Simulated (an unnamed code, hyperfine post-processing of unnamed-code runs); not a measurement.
# Where the muon stops in FeClO

Aim: the sites at which an implanted muon comes to rest in FeClO, and what a muon-spin experiment would see there. The muon is a hydrogen atom in the runs.

Main program and level: unnamed code; DFT, PBE+U, plane-wave PAW, PAW set soft_2, collinear spin, scalar-relativistic.

Report form: the programs' logs are mostly left out.

The database entry behind the starting cell differs from later determinations by our own check (an axis about 3.3 % short against later determinations), so it need not match the best structure at ambient conditions.

### 1. The structure

It takes space group Pmmn (No. 59, orthorhombic). Conventional cell: a = 3.300 Å, b = 3.750 Å, c = 7.650 Å, α = 90.00°, β = 90.00°, γ = 90.00°. Nearest to Fe lie 4 O at 1.88 to 2.15 Å and 2 Cl at 2.29 Å. Nearest to Cl lie 2 Fe at 2.29 Å. O has 4 Fe at 1.88 to 2.15 Å nearest. Farther neighbours and most contacts between anions are not listed.

The magnetic order is assumed, not searched for: a collinear antiferromagnetic pattern that fits the cell.

### 2. The host

The host is run first, to get the moments from which the muon runs start.

input.yaml

```yaml
crystal:
  lattice:
    - [-6.6, 0.0, 0.0]
    - [0.0, 7.5, 0.0]
    - [3.3, -3.75, -7.65]
  atoms:
    - { symbol: Fe, position: [0.7985, 0.5485, 0.097], spin: 5.0 }
    - { symbol: Fe, position: [0.7985, 0.0485, 0.097], spin: -5.0 }
    - { symbol: Fe, position: [0.2985, 0.5485, 0.097], spin: 5.0 }
    - { symbol: Fe, position: [0.2985, 0.0485, 0.097], spin: -5.0 }
    - { symbol: Fe, position: [0.4515, 0.2015, 0.903], spin: 5.0 }
    - { symbol: Fe, position: [0.4515, 0.7015, 0.903], spin: -5.0 }
    - { symbol: Fe, position: [0.9515, 0.2015, 0.903], spin: 5.0 }
    - { symbol: Fe, position: [0.9515, 0.7015, 0.903], spin: -5.0 }
    - { symbol: Cl, position: [0.1525, 0.6525, 0.305] }
    - { symbol: Cl, position: [0.1525, 0.1525, 0.305] }
    - { symbol: Cl, position: [0.6525, 0.6525, 0.305] }
    - { symbol: Cl, position: [0.6525, 0.1525, 0.305] }
    - { symbol: Cl, position: [0.0975, 0.0975, 0.695] }
    - { symbol: Cl, position: [0.0975, 0.5975, 0.695] }
    - { symbol: Cl, position: [0.5975, 0.0975, 0.695] }
    - { symbol: Cl, position: [0.5975, 0.5975, 0.695] }
    - { symbol: O, position: [0.4585, 0.9585, 0.917] }
    - { symbol: O, position: [0.4585, 0.4585, 0.917] }
    - { symbol: O, position: [0.9585, 0.9585, 0.917] }
    - { symbol: O, position: [0.9585, 0.4585, 0.917] }
    - { symbol: O, position: [0.7915, 0.7915, 0.083] }
    - { symbol: O, position: [0.7915, 0.2915, 0.083] }
    - { symbol: O, position: [0.2915, 0.7915, 0.083] }
    - { symbol: O, position: [0.2915, 0.2915, 0.083] }
magnetization:
  spin_polarized: true
kpoints:
  mp_grid: { grid: [2, 2, 2] }
scf:
  lower_state_search: "off"
  occupations: { method: fermi_dirac, width: 0.05 }
hamiltonian:
  xc: pbe
  hubbard: [{ species: Fe, l: d, u_eff: 4 }]
output:
  efg:
    contact_densities: true
    quadrupole_moments_barn: { Cl: -0.08112, O: -0.02558 }
  forces: true
```

On the command line:

```sh
dft run input.yaml --threads 4 --pin off --max-ram 8192MiB --backend cpu --events-out ev --progress --plain --runs-dir out
```

The job ended after 15 s (4 threads of Arm Neoverse V2, shared host; peak memory 1.8 GiB; 54 s of CPU time).

The magnetic ions carry 3.68 μB in their spheres.

The cell carries a net spin moment of 0.00 μB and an absolute one of 36.48 μB, so the moments cancel. The largest force, 1.64 eV/Å, shows that the atoms would still move at this level, mesh and basis.

### 3. Start at (0.362, 0.460, 0.410), cell charge +1

The muon is put into a void, 2.26 Å from the nearest atom. The cell has one electron fewer, as for a bare positive muon.

input.yaml: that of step 2 with these lines changed.

```diff
@@ -6,10 +6,10 @@
   atoms:
-    - { symbol: Fe, position: [0.7985, 0.5485, 0.097], spin: 5.0 }
-    - { symbol: Fe, position: [0.7985, 0.0485, 0.097], spin: -5.0 }
-    - { symbol: Fe, position: [0.2985, 0.5485, 0.097], spin: 5.0 }
-    - { symbol: Fe, position: [0.2985, 0.0485, 0.097], spin: -5.0 }
-    - { symbol: Fe, position: [0.4515, 0.2015, 0.903], spin: 5.0 }
-    - { symbol: Fe, position: [0.4515, 0.7015, 0.903], spin: -5.0 }
-    - { symbol: Fe, position: [0.9515, 0.2015, 0.903], spin: 5.0 }
-    - { symbol: Fe, position: [0.9515, 0.7015, 0.903], spin: -5.0 }
+    - { symbol: Fe, position: [0.7985, 0.5485, 0.097], spin: 3.7 }
+    - { symbol: Fe, position: [0.7985, 0.0485, 0.097], spin: -3.7 }
+    - { symbol: Fe, position: [0.2985, 0.5485, 0.097], spin: 3.7 }
+    - { symbol: Fe, position: [0.2985, 0.0485, 0.097], spin: -3.7 }
+    - { symbol: Fe, position: [0.4515, 0.2015, 0.903], spin: 3.7 }
+    - { symbol: Fe, position: [0.4515, 0.7015, 0.903], spin: -3.7 }
+    - { symbol: Fe, position: [0.9515, 0.2015, 0.903], spin: 3.7 }
+    - { symbol: Fe, position: [0.9515, 0.7015, 0.903], spin: -3.7 }
     - { symbol: Cl, position: [0.1525, 0.6525, 0.305] }
@@ -30,4 +30,6 @@
     - { symbol: O, position: [0.2915, 0.2915, 0.083] }
+    - { symbol: H, position: [0.36215, 0.45986, 0.41002] }
 magnetization:
   spin_polarized: true
+total_charge: 1
 kpoints:
@@ -45 +47,5 @@
   forces: true
+# [... lines on directions and stored grids left out ...]
+relax:
+  f_tol: 0.03
+  max_steps: 35
```

The job ended after 4.5 min (4 threads; peak memory 2 GiB; 18 min of CPU time).

Relaxation path:

| step | energy less that of the first step (eV) | largest force component (eV/Å) |
| --- | --- | --- |
| 1 | 0.0000 | 2.8423 |
| 2 | -3.0565 | 1.5819 |
| 3 | -4.9573 | 0.7510 |
| 4 | -5.3981 | 1.1179 |
| 5 | -6.0137 | 0.6042 |
| 6 | -6.1910 | 0.5412 |
| 7 | -6.2587 | 0.4217 |
| 8 | -6.2764 | 0.4982 |
| 9 | -6.2872 | 0.2339 |
| 10 | -6.2913 | 0.0817 |
| 11 | -6.2907 | 0.1313 |
| 12 | -6.2930 | 0.0120 |
| 13 | -6.2932 | 0.0199 |
| 14 | -6.2933 | 0.0106 |

Relaxation step 11 was tried and not accepted.

The atoms that moved most (Å):

| atom | dx | dy | dz | length |
| --- | --- | --- | --- | --- |
| H25 | 0.996 | 0.078 | 0.416 | 1.082 |
| Cl9 | -0.042 | -0.305 | -0.437 | 0.535 |
| Cl10 | -0.042 | 0.258 | -0.379 | 0.461 |
| O20 | -0.041 | 0.002 | -0.334 | 0.337 |
| Cl15 | -0.050 | 0.016 | 0.328 | 0.332 |
| Cl13 | -0.034 | 0.016 | 0.328 | 0.330 |
| Cl12 | -0.042 | -0.022 | -0.318 | 0.322 |
| O19 | -0.041 | 0.019 | -0.312 | 0.315 |

Final coordinates:

```xyz
25
Lattice="-6.6000 0.0000 0.0000 0.0000 7.5000 0.0000 3.3000 -3.7500 -7.6500" Properties=species:S:1:pos:R:3 pbc="T T T"
Fe   -4.9292    3.7293   -0.9008
Fe   -4.9516    0.0019   -0.9330
Fe   -1.7525    3.7292   -0.9013
Fe   -1.7309    0.0016   -0.9329
Fe   -0.0412   -1.8846   -6.6528
Fe   -0.0420    1.8856   -6.6985
Fe   -3.3412   -1.8702   -6.7094
Fe   -3.3416    1.8858   -6.7860
Cl   -0.0424    3.4446   -2.7707
Cl   -0.0422    0.2583   -2.7126
Cl   -3.3427    3.7354   -2.6402
Cl   -3.3420   -0.0218   -2.6516
Cl    1.6164   -1.8586   -4.9889
Cl    1.6388    1.8780   -5.0635
Cl   -1.7000   -1.8591   -4.9888
Cl   -1.7221    1.8766   -5.0636
O    -0.0412    3.7551   -7.2561
O    -0.0410    0.0164   -7.2404
O    -3.3413    3.7686   -7.3266
O    -3.3410    0.0023   -7.3495
O    -5.0026    5.6122   -0.4532
O    -4.9728    1.8617   -0.3708
O    -1.6799    5.6121   -0.4534
O    -1.7097    1.8616   -0.3708
H    -0.0414    1.9893   -2.7211
```

Nearest to the muon at the end: Cl 1.46 Å, Cl 1.73 Å, Cl 2.88 Å, O 2.89 Å, Cl 2.89 Å, O 2.89 Å. Contact field -0.002 T.

Local field by direction of the up moments, on the Cartesian axes of the input's lattice (dipolar tensor of the spin density, contact field, Lorentz field 0.000 T):

| moments along | dipolar field (T) | \|B\| (T) | precession (MHz) |
| --- | --- | --- | --- |
| x | 0.027, 0.000, 0.000 | 0.025 | 3.4 |
| y | 0.000, -0.092, 0.512 | 0.521 | 70.6 |
| z | 0.000, 0.512, 0.066 | 0.516 | 70.0 |

The relaxation ends 252 meV an atom lower, with a largest force component of 0.011 eV/Å.

### 4. Start at (0.214, 0.755, 0.478), cell charge +1

The muon is put 1.34 Å from its nearest atom, a rough guess at a bonding site. The cell has one electron fewer, as for a bare positive muon.

input.yaml: that of step 3 with these lines changed.

```diff
@@ -30,3 +30,3 @@
     - { symbol: O, position: [0.2915, 0.2915, 0.083] }
-    - { symbol: H, position: [0.36215, 0.45986, 0.41002] }
+    - { symbol: H, position: [0.21387, 0.75494, 0.47831] }
 magnetization:
```

Wall time 3.9 min (4 threads); peak memory 2.1 GiB.

Relaxation path:

| step | energy less that of the first step (eV) | largest force component (eV/Å) |
| --- | --- | --- |
| 1 | 0.0000 | 3.0944 |
| 2 | -3.0200 | 1.4748 |
| 3 | -4.4743 | 0.7132 |
| 4 | -4.7034 | 0.7679 |
| 5 | -4.7864 | 0.6174 |
| 6 | -4.8395 | 0.4532 |
| 7 | -4.8581 | 0.0590 |
| 8 | -4.8581 | 0.0589 |
| 9 | -4.8613 | 0.0603 |
| 10 | -4.8647 | 0.1173 |
| 11 | -4.8671 | 0.0492 |
| 12 | -4.8675 | 0.0299 |

The atoms that moved most (Å):

| atom | dx | dy | dz | length |
| --- | --- | --- | --- | --- |
| H25 | 0.536 | 0.693 | -0.023 | 0.876 |
| Cl9 | 0.109 | -0.130 | -0.518 | 0.545 |
| Cl13 | -0.080 | 0.005 | 0.390 | 0.398 |
| O20 | -0.024 | -0.018 | -0.346 | 0.347 |
| Cl15 | -0.080 | 0.023 | 0.316 | 0.327 |
| Cl10 | -0.040 | -0.020 | -0.307 | 0.310 |
| Cl16 | -0.038 | -0.031 | 0.304 | 0.308 |
| Cl14 | 0.008 | -0.082 | 0.296 | 0.307 |

The relaxed structure:

```cif
data_structure
_symmetry_space_group_name_H-M 'P 1'
_symmetry_Int_Tables_number 1
_cell_length_a 6.6000
_cell_length_b 7.5000
_cell_length_c 9.1365
_cell_angle_alpha 114.233
_cell_angle_beta 111.173
_cell_angle_gamma 90.000
_cell_volume 378.67
loop_
_atom_site_label
_atom_site_type_symbol
_atom_site_fract_x
_atom_site_fract_y
_atom_site_fract_z
_atom_site_occupancy
Fe1 Fe 0.80213 0.55567 0.11846 1
Fe2 Fe 0.81603 0.05780 0.12536 1
Fe3 Fe 0.32038 0.55184 0.10930 1
Fe4 Fe 0.31705 0.05767 0.12239 1
Fe5 Fe 0.44631 0.18028 0.87267 1
Fe6 Fe 0.44015 0.68686 0.87155 1
Fe7 Fe 0.94186 0.18745 0.88154 1
Fe8 Fe 0.94220 0.68828 0.88028 1
Cl9 Cl 0.16990 0.66911 0.37277 1
Cl10 Cl 0.17865 0.16988 0.34509 1
Cl11 Cl 0.66259 0.66345 0.34241 1
Cl12 Cl 0.67609 0.16855 0.34450 1
Cl13 Cl 0.08413 0.07272 0.64402 1
Cl14 Cl 0.07701 0.56721 0.65637 1
Cl15 Cl 0.58893 0.07990 0.65370 1
Cl16 Cl 0.58341 0.57355 0.65529 1
O17 O 0.47812 0.97178 0.94627 1
O18 O 0.47640 0.47012 0.94325 1
O19 O 0.97872 0.97368 0.95067 1
O20 O 0.98468 0.47871 0.96223 1
O21 O 0.77878 0.77128 0.05316 1
O22 O 0.77899 0.27076 0.05109 1
O23 O 0.27973 0.77126 0.04978 1
O24 O 0.27743 0.26828 0.04489 1
H25 H 0.13420 0.84886 0.48126 1
```

Nearest to the muon at the end: Cl 1.39 Å, Cl 1.86 Å, Cl 2.97 Å, Cl 2.99 Å, Fe 3.07 Å, Cl 3.19 Å. Contact field 0.123 T.

Local field by direction of the up moments, on the Cartesian axes of the input's lattice (dipolar tensor of the spin density, contact field, Lorentz field 0.000 T):

| moments along | dipolar field (T) | \|B\| (T) | precession (MHz) |
| --- | --- | --- | --- |
| x | 0.026, 0.002, 0.051 | 0.157 | 21.2 |
| y | 0.002, -0.342, -0.614 | 0.652 | 88.3 |
| z | 0.051, -0.614, 0.316 | 0.756 | 102.5 |

The relaxation ends 195 meV an atom lower, with a largest force component of 0.030 eV/Å.

### 5. Start at (0.567, 0.902, 0.970), cell charge +1

The muon is put 0.91 Å from its nearest atom, a rough guess at a bonding site. The cell has one electron fewer, as for a bare positive muon.

input.yaml: that of step 4 with these lines changed.

```diff
@@ -30,3 +30,3 @@
     - { symbol: O, position: [0.2915, 0.2915, 0.083] }
-    - { symbol: H, position: [0.21387, 0.75494, 0.47831] }
+    - { symbol: H, position: [0.5665, 0.9023, 0.96971] }
 magnetization:
```

Wall time 6.3 min (4 threads); peak memory 2.1 GiB; 25 min of CPU time.

Relaxation path:

| step | energy less that of the first step (eV) | largest force component (eV/Å) |
| --- | --- | --- |
| 1 | 0.0000 | 7.0230 |
| 2 | -3.9276 | 3.5386 |
| 3 | -6.5195 | 1.2168 |
| 4 | -7.3894 | 0.5327 |
| 5 | -7.4931 | 0.4425 |
| 6 | -7.5682 | 0.3731 |
| 7 | -7.6071 | 1.0502 |
| 8 | -7.5799 | 2.0831 |
| 9 | -7.6434 | 0.2443 |
| 10 | -7.6667 | 0.4569 |
| 11 | -7.7077 | 0.7744 |
| 12 | -7.7762 | 1.3176 |
| 13 | -7.8844 | 1.7746 |
| 14 | -8.0310 | 1.8421 |
| 15 | -8.2280 | 0.4454 |
| 16 | -8.2160 | 0.4825 |
| 17 | -8.2505 | 0.1122 |
| 18 | -8.1952 | 0.5558 |
| 19 | -8.2537 | 0.0358 |
| 20 | -8.2539 | 0.0144 |

Relaxation steps 8, 16, 18 were tried and not accepted.

The atoms that moved most (Å):

| atom | dx | dy | dz | length |
| --- | --- | --- | --- | --- |
| H25 | -0.383 | 0.611 | 1.359 | 1.539 |
| Cl10 | 0.133 | -0.043 | -0.442 | 0.463 |
| Fe4 | 0.215 | -0.025 | -0.393 | 0.449 |
| Cl9 | -0.007 | -0.053 | -0.423 | 0.426 |
| Cl11 | 0.013 | -0.034 | -0.412 | 0.414 |
| O20 | -0.042 | -0.018 | -0.395 | 0.397 |
| O18 | 0.048 | -0.005 | -0.374 | 0.377 |
| O17 | -0.305 | -0.022 | 0.179 | 0.354 |

The relaxed structure:

```xyz
25
Lattice="-6.6000 0.0000 0.0000 0.0000 7.5000 0.0000 3.3000 -3.7500 -7.6500" Properties=species:S:1:pos:R:3 pbc="T T T"
Fe   -4.9509    3.7214   -1.0780
Fe   -4.9326   -0.0300   -0.9588
Fe   -1.6427    3.7235   -1.0579
Fe   -1.4346   -0.0249   -1.1353
Fe    0.0675   -1.7946   -6.7658
Fe    0.0515    1.7565   -6.7289
Fe   -3.2767   -1.8704   -6.7726
Fe   -3.2899    1.8331   -6.7890
Cl   -0.0074    3.6966   -2.7562
Cl    0.1327   -0.0427   -2.7748
Cl   -3.2865    3.7159   -2.7457
Cl   -3.2476   -0.0410   -2.5870
Cl    1.6909   -1.8430   -5.0697
Cl    1.6926    1.8249   -5.0614
Cl   -1.6507   -1.7648   -5.0598
Cl   -1.6655    1.7298   -5.0551
O    -0.3047    3.7279   -6.8356
O     0.0485   -0.0048   -7.3893
O    -3.2526    3.7450   -7.3294
O    -3.3420   -0.0177   -7.4099
O    -4.9226    5.5719   -0.4481
O    -4.9022    1.8532   -0.4481
O    -1.6875    5.6688   -0.4519
O    -1.7042    1.7539   -0.4505
H    -0.9216    3.7422   -6.0593
```

Nearest to the muon at the end: O 0.99 Å, Fe 2.31 Å, Fe 2.31 Å, Cl 2.35 Å, Cl 2.37 Å, Fe 2.65 Å. Contact field -0.040 T.

Local field by direction of the up moments, on the Cartesian axes of the input's lattice (dipolar tensor of the spin density, contact field, Lorentz field 0.000 T):

| moments along | dipolar field (T) | \|B\| (T) | precession (MHz) |
| --- | --- | --- | --- |
| x | -0.002, 0.374, -0.075 | 0.383 | 52.0 |
| y | 0.374, 0.382, -0.572 | 0.764 | 103.5 |
| z | -0.075, -0.572, -0.380 | 0.714 | 96.7 |

The relaxation ends 330 meV an atom lower, with a largest force component of 0.014 eV/Å.

### 6. The sites together

| start | cell charge | energy above the lowest of this charge (eV) | nearest atoms (Å) | contact field (T) | precession, moments along x, y, z (MHz) |
| --- | --- | --- | --- | --- | --- |
| 1 | +1 | 0.53 | Cl 1.46, Cl 1.73 | -0.002 | 3.4, 70.6, 70.0 |
| 2 | +1 | 0.66 | Cl 1.39, Cl 1.86 | 0.123 | 21.2, 88.3, 102.5 |
| 3 | +1 | 0.00 | O 0.99, Fe 2.31 | -0.040 | 52.0, 103.5, 96.7 |

### 7. Summary of results

```
lowest site found : O 0.99, Fe 2.31 Å; precession 52.0, 103.5, 96.7 MHz for moments along x, y, z
```

**Reading.** The positive muon binds to one O at 0.99 Å. With the assumed pattern its spin would precess in zero field at 52, 104 or 97 MHz for moments along x, y or z. The field hangs on the pattern, which need not be the crystal's real order. Only a few starting points were tried, so a lower site may exist. The muon is held at rest: its zero-point motion, several tenths of an eV, can reorder sites and changes contact couplings. A charged cell sits in a uniform background, and the muon's images lie only 6.6 Å apart, which can shift site energies by tenths of an eV.

[Logs are printed without paths, hosts, clocks, repeated set-up lines and the standing remarks that a program may print on its own settings, such as how far it seeks lower states.]

[Hosts, paths, dates, database ids (printed as entryN), source tags and the programs' standing remarks are cut or masked in the printed files.]
